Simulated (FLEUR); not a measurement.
# E(M) of Ni3Pt, part 2 of 2

Aim: the energy of Ni3Pt as a function of its total spin moment.

FLEUR MaX-R8.1; PBE; all-electron FLAPW, Dirac cores, scalar-relativistic bands.

So far, magnetization (μB): step 2 (unconstrained state) 2.31; step 4 (with continued, fixed moment 2.057 μB a cell) 2.06.

### 5. Moment fixed at 2.743 μB

inp.xml reads:

```
<?xml version="1.0" encoding="UTF-8" standalone="no"?>
<fleurInput fleurInputVersion="0.39">
   <comment>
      Ni3Pt
   </comment>
   <calculationSetup>
      <cutoffs Kmax="3.6" Gmax="10.8" GmaxXC="10.8" numbands="0"/>
      <scfLoop itmax="90" minDistance="0.00002" maxIterBroyd="15" imix="Anderson" alpha="0.05" precondParam="0.0" spinf="2.0" sdNocoIR="T"/>
      <coreElectrons ctail="T" frcor="F" kcrel="0" coretail_lmax="0"/>
      <xcFunctional name="pbe" relativisticCorrections="F"/>
      <magnetism jspins="2" fixed_moment="2.743"/>
      <soc l_soc="F" theta="0.0" phi="0.0" spav="F"/>
      <expertModes spex="0" secvar="F"/>
      <geometryOptimization l_f="F" forcealpha="1.0" forcemix="BFGS" epsdisp="0.00001" epsforce="0.00001"/>
      <ldaU l_linMix="F" mixParam="0.05" spinf="1.0"/>
   </calculationSetup>
   <cell>
      <bzIntegration valenceElectrons="70.0" mode="hist" fermiSmearingEnergy="0.00183747">
         <kPointListSelection listName="default-1"/>
         <xi:include xmlns:xi="http://www.w3.org/2001/XInclude" href="kpts.xml"> </xi:include>
      </bzIntegration>
      <xi:include xmlns:xi="http://www.w3.org/2001/XInclude" href="sym.xml"> </xi:include>
      <bulkLattice scale="1.0">
         <bravaisMatrix>
            <row-1>    6.8494385534205611     0.0000000000000000     0.0000000000000000</row-1>
            <row-2>    0.0000000000000000     6.8494385534205611     0.0000000000000000</row-2>
            <row-3>    0.0000000000000000     0.0000000000000000     6.8494385534205611</row-3>
         </bravaisMatrix>
      </bulkLattice>
   </cell>
   <atomSpecies>
      <species name="Nickel (Ni1.000" element="Ni" atomicNumber="28">
         <mtSphere radius="2.36" gridPoints="781" logIncrement="0.016"/>
         <atomicCutoffs lmax="8" lnonsphr="6"/>
         <electronConfig flipSpins="F">
            <coreConfig>(1s1/2) (2s1/2) (2p1/2) (2p3/2)</coreConfig>
            <valenceConfig>(3s1/2) (3p1/2) (3p3/2) (4s1/2) (3d3/2) (3d5/2)</valenceConfig>
            <stateOccupation state="(3d3/2)" spinUp="1.6" spinDown="1.6"/>
            <stateOccupation state="(3d5/2)" spinUp="2.9" spinDown="1.9"/>
         </electronConfig>
         <energyParameters s="4" p="4" d="3" f="4"/>
         <lo type="SCLO" l="0" n="3" eDeriv="0"/>
         <lo type="SCLO" l="1" n="3" eDeriv="0"/>
      </species>
      <species name="Platinum (Pt)" element="Pt" atomicNumber="78">
         <mtSphere radius="2.36" gridPoints="781" logIncrement="0.017"/>
         <atomicCutoffs lmax="8" lnonsphr="6"/>
         <electronConfig flipSpins="F">
            <coreConfig>(1s1/2) (2s1/2) (2p1/2) (2p3/2) (3s1/2) (3p1/2) (3p3/2) (4s1/2) (3d3/2) (3d5/2) (4p1/2) (4p3/2) (5s1/2) (4d3/2) (4d5/2) (4f5/2) (4f7/2)</coreConfig>
            <valenceConfig>(5p1/2) (5p3/2) (6s1/2) (5d3/2) (5d5/2)</valenceConfig>
            <stateOccupation state="(6s1/2)" spinUp="0.500000" spinDown="0.500000"/>
            <stateOccupation state="(5d3/2)" spinUp="1.800000" spinDown="1.800000"/>
            <stateOccupation state="(5d5/2)" spinUp="2.700000" spinDown="2.700000"/>
         </electronConfig>
         <energyParameters s="6" p="6" d="5" f="5"/>
         <lo type="SCLO" l="1" n="5" eDeriv="0"/>
      </species>
   </atomSpecies>
   <atomGroups>
      <atomGroup species="Nickel (Ni1.000">
         <relPos label="                   1">1.000/2.000 .0000000000 1.000/2.000</relPos>
         <relPos label="                   2">.0000000000 1.000/2.000 1.000/2.000</relPos>
         <relPos label="                   3">1.000/2.000 1.000/2.000 .0000000000</relPos>
         <force calculate="T" relaxXYZ="TTT"/>
      </atomGroup>
      <atomGroup species="Platinum (Pt)">
         <relPos label="                   4">.0000000000 .0000000000 .0000000000</relPos>
         <force calculate="T" relaxXYZ="TTT"/>
      </atomGroup>
   </atomGroups>
   <output dos="F" band="F" slice="F">
      <bandDOS minEnergy="-.5*Htr" maxEnergy="0.5*Htr" sigma="0.015" storeEVData="T"/>
      <plotting iplot="0" polar="F">
         <plot TwoD="T" vec1="  1.0  0.0  0.0" vec2="  0.0  1.0  0.0" vec3="  0.0  0.0  1.0" zero="  0.0  0.0  0.0" file="plot"/>
      </plotting>
      <moessbauerParams electricFieldGradient="F" isomerShift="F" coreHyperfine="F" valenceHyperfine="F"/>
   </output>
</fleurInput>
```

Command:

```bash
OMP_NUM_THREADS=1 mpirun -n 4 fleur_MPI > fleur.log
```

Output:

```text
[banner, memory and clock lines left out]
Welcome to FLEUR        (www.flapw.de)
      MaX-Release 8.1          (www.max-centre.eu)

 ========== k-point set info ==========
 Selected k-point list: default-1
 k-point list type: mesh
 0 x 0 x 0
 Number of k points: 36

 [... set-up left out ...]
 Iteration:     1   Distance:       4.17429642 me/bohr^3
 Iteration:     2   Distance:       3.95925764 me/bohr^3
 Iteration:     3   Distance:       2.11114912 me/bohr^3
 Iteration:     4   Distance:       0.34230232 me/bohr^3
 Iteration:     5   Distance:       0.40969985 me/bohr^3
[...]
<sumOfEigenvalues value="   -13942.5731678398">
               <coreElectrons value="-13889.1332653583"/>
               <valenceElectrons value="-53.4399024815"/>
            </sumOfEigenvalues>
         [... left out ...]
            <freeEnergy value="-23009.2320489819"/>
            <extrapolationTo0K value="-23009.2311367445"/>
         </totalEnergy>
         <densityConvergence units="me/bohr^3">
            <chargeDensity spin="1" distance="0.0000035208"/>
            <chargeDensity spin="2" distance="0.0000130901"/>
            <overallChargeDensity distance="0.0000124463"/>
            <spinDensity distance="0.0000145802"/>
         </densityConvergence>
      </iteration>
```

Elapsed: 24 s, on 4 MPI ranks of Intel Xeon 6975P-C (Granite Rapids), shared host; peak memory 0.25 GiB.

This step gave:

- magnetization: 2.743 μB

Its energy lies +15.9 meV a cell from the free run's.

### 6. Moment fixed at 1.371 μB

Edit inp.xml of step 5 so:

```diff
@@ -10,3 +10,3 @@
       <xcFunctional name="pbe" relativisticCorrections="F"/>
-      <magnetism jspins="2" fixed_moment="2.743"/>
+      <magnetism jspins="2" fixed_moment="1.371"/>
       <soc l_soc="F" theta="0.0" phi="0.0" spav="F"/>
```

Output:

```text
[banner, memory and clock lines left out]
Welcome to FLEUR        (www.flapw.de)
      MaX-Release 8.1          (www.max-centre.eu)

 ========== k-point set info ==========
 Selected k-point list: default-1
 k-point list type: mesh
 0 x 0 x 0
 Number of k points: 36

 [... set-up left out ...]
 Iteration:     1   Distance:       9.28393718 me/bohr^3
 Iteration:     2   Distance:       8.84824010 me/bohr^3
 Iteration:     3   Distance:       6.08265470 me/bohr^3
 Iteration:     4   Distance:       1.20556473 me/bohr^3
 Iteration:     5   Distance:       1.07574996 me/bohr^3
[...]
<sumOfEigenvalues value="   -13942.7287092103">
               <coreElectrons value="-13889.3927234948"/>
               <valenceElectrons value="-53.3359857155"/>
            </sumOfEigenvalues>
         [... left out ...]
            <freeEnergy value="-23009.2305502793"/>
            <extrapolationTo0K value="-23009.2292046107"/>
         </totalEnergy>
         <densityConvergence units="me/bohr^3">
            <chargeDensity spin="1" distance="0.0000109373"/>
            <chargeDensity spin="2" distance="0.0000148412"/>
            <overallChargeDensity distance="0.0000199864"/>
            <spinDensity distance="0.0000167427"/>
         </densityConvergence>
      </iteration>
```

It took 22 s on 4 MPI ranks; peak memory 0.25 GiB; 87 s of CPU time.

Read from the output:

```yaml
magnetization: 1.371 μB
```

Its energy lies +56.6 meV a cell from the free run's.

### 7. The curve

The other moments were run in the same way.

The energy over the lowest by total spin moment:

```
total spin moment (μB a cell)  energy over the lowest (meV a cell)
                         0.00                                  118
                         0.69                                  101
                         1.37                                 56.6
                         2.06                                 7.92
                         2.31                                    0
                         2.74                                 15.9
                         3.43                                  149
                         4.11                                  524
```

Moment, largest sphere moment against total spin moment:

```
total spin moment (μB a cell)  moment, largest sphere moment (μB)
                         0.00                                   0
                         0.69                               0.215
                         1.37                               0.422
                         2.06                               0.614
                         2.31                               0.685
                         2.74                               0.807
                         3.43                               0.990
                         4.11                                1.15
```

### 8. Results

* moment of the free run: 2.31 μB a cell
* moment of the lowest point: 2.31 μB a cell
* energy of the spinless run: 118 meV a cell over the lowest

What this shows: The lowest point lies 118 meV a cell under the spinless run, in free energy at a smearing of 0.05 eV. The point at zero is the spinless run. Opposed orders, which also have no total moment, were not run.

[Logs and program files are shortened in this print: banners, set-up blocks, solver, clock and traceback lines can be left out without a mark of their own.]

[Logs are printed without paths, hosts, clocks, repeated set-up lines and the standing remarks that a program may print on its own settings, such as how far it seeks lower states.]

[Hosts, paths, dates, database ids (printed as entryN), source tags and the programs' standing remarks are cut or masked in the printed files.]

[Where a cell is said to come from a database of computed structures, the database is the Materials Project.]
